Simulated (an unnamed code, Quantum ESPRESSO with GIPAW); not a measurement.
# Assigning the 19F lines of KNbF6

The values are calculated: DFT, PBEsol, plane-wave PAW (pslibrary 1.0.0 recipes), scalar-relativistic, GIPAW shieldings (Quantum ESPRESSO with GIPAW, a patched development version). Shieldings are without the macroscopic shape term, which is common to all sites.

```
CELL_PARAMETERS angstrom
5.26510 0.00000 0.00000
0.00000 5.26510 0.00000
0.00000 0.00000 9.62035
ATOMIC_POSITIONS crystal
Nb 0.00000 0.00000 0.00000
Nb 0.00000 0.00000 0.50000
K 0.50000 0.50000 0.75000
K 0.50000 0.50000 0.25000
F 0.81759 0.81759 0.86133
F 0.81759 0.18241 0.63867
F 0.18241 0.81759 0.63867
F 0.18241 0.18241 0.86133
F 0.74307 0.25693 0.00000
F 0.25693 0.25693 0.50000
F 0.74307 0.74307 0.50000
F 0.25693 0.74307 0.00000
F 0.18241 0.18241 0.13867
F 0.81759 0.81759 0.13867
F 0.81759 0.18241 0.36133
F 0.18241 0.81759 0.36133
```

The cell is a computed entry of the Materials Project; it need not be the form that is stable at ambient conditions. The coordinates shown are those after relaxation (atoms relaxed).

The F sites:

```csv
site,atom no.,atoms in cell,site symmetry,surroundings,bonds (Å)
F(1),5,8,m,bound to NbK,1.90 to 2.60
F(2),9,4,m2m,bound to NbK2,1.91 to 3.01
```

The lines to be assigned:

| line | σ_iso (ppm) | relative area | span (ppm) | skew |
| --- | --- | --- | --- | --- |
| A | 13.3 | 1 | 381.5 | 0.95 |
| B | 0.0 | 2 | 402.9 | 0.98 |

Simulated spectrum: 19F MAS at 100 kHz, 18.8 T (753.5 MHz), lines broadened by 2 ppm; the axis counts ppm from the isotropic position of the most shielded site, as −Δσ; rigid lattice, with dipolar and J couplings left out. Its lines over 1.5 % of the strongest:

```csv
offset (ppm),area
278.8,0.04
265.4,0.02
146.0,0.42
132.7,0.19
13.3,1.00
0.0,0.54
-119.4,0.23
-132.7,0.11
-252.1,0.12
-265.4,0.05
```

Q: Assign the lines to the sites.

By the calculation: A is F(2) (bound to NbK2); B is F(1) (bound to NbK). The areas settle A and B, whose multiplicities are unique.

Measured cost of this study's runs, whether or not they are used above (PBEsol, KNbF6, 16 atoms), on shared hosts:

| program | run | k-mesh | cutoff | hardware | runs | wall time |
| --- | --- | --- | --- | --- | --- | --- |
| unnamed code | SCF and fields at the nuclei | 3×3×2 | 420 eV | 4 threads of Intel Xeon Platinum 8488C (Sapphire Rapids) | 1 | 4 s |

Each time is that of one step. Some steps read the files of earlier runs, which need not all be listed here.

[Banner, clock, file and message-heading lines were taken out of the pw.x and gipaw.x logs.]

[Logs are printed without paths, hosts, clocks, repeated set-up lines and the standing remarks that a program may print on its own settings, such as how far it seeks lower states.]

[Hosts, paths, dates, database ids (printed as entryN), source tags and the programs' standing remarks are cut or masked in the printed files.]

[This study's Quantum ESPRESSO runs used a patched development version (8.0dev).]
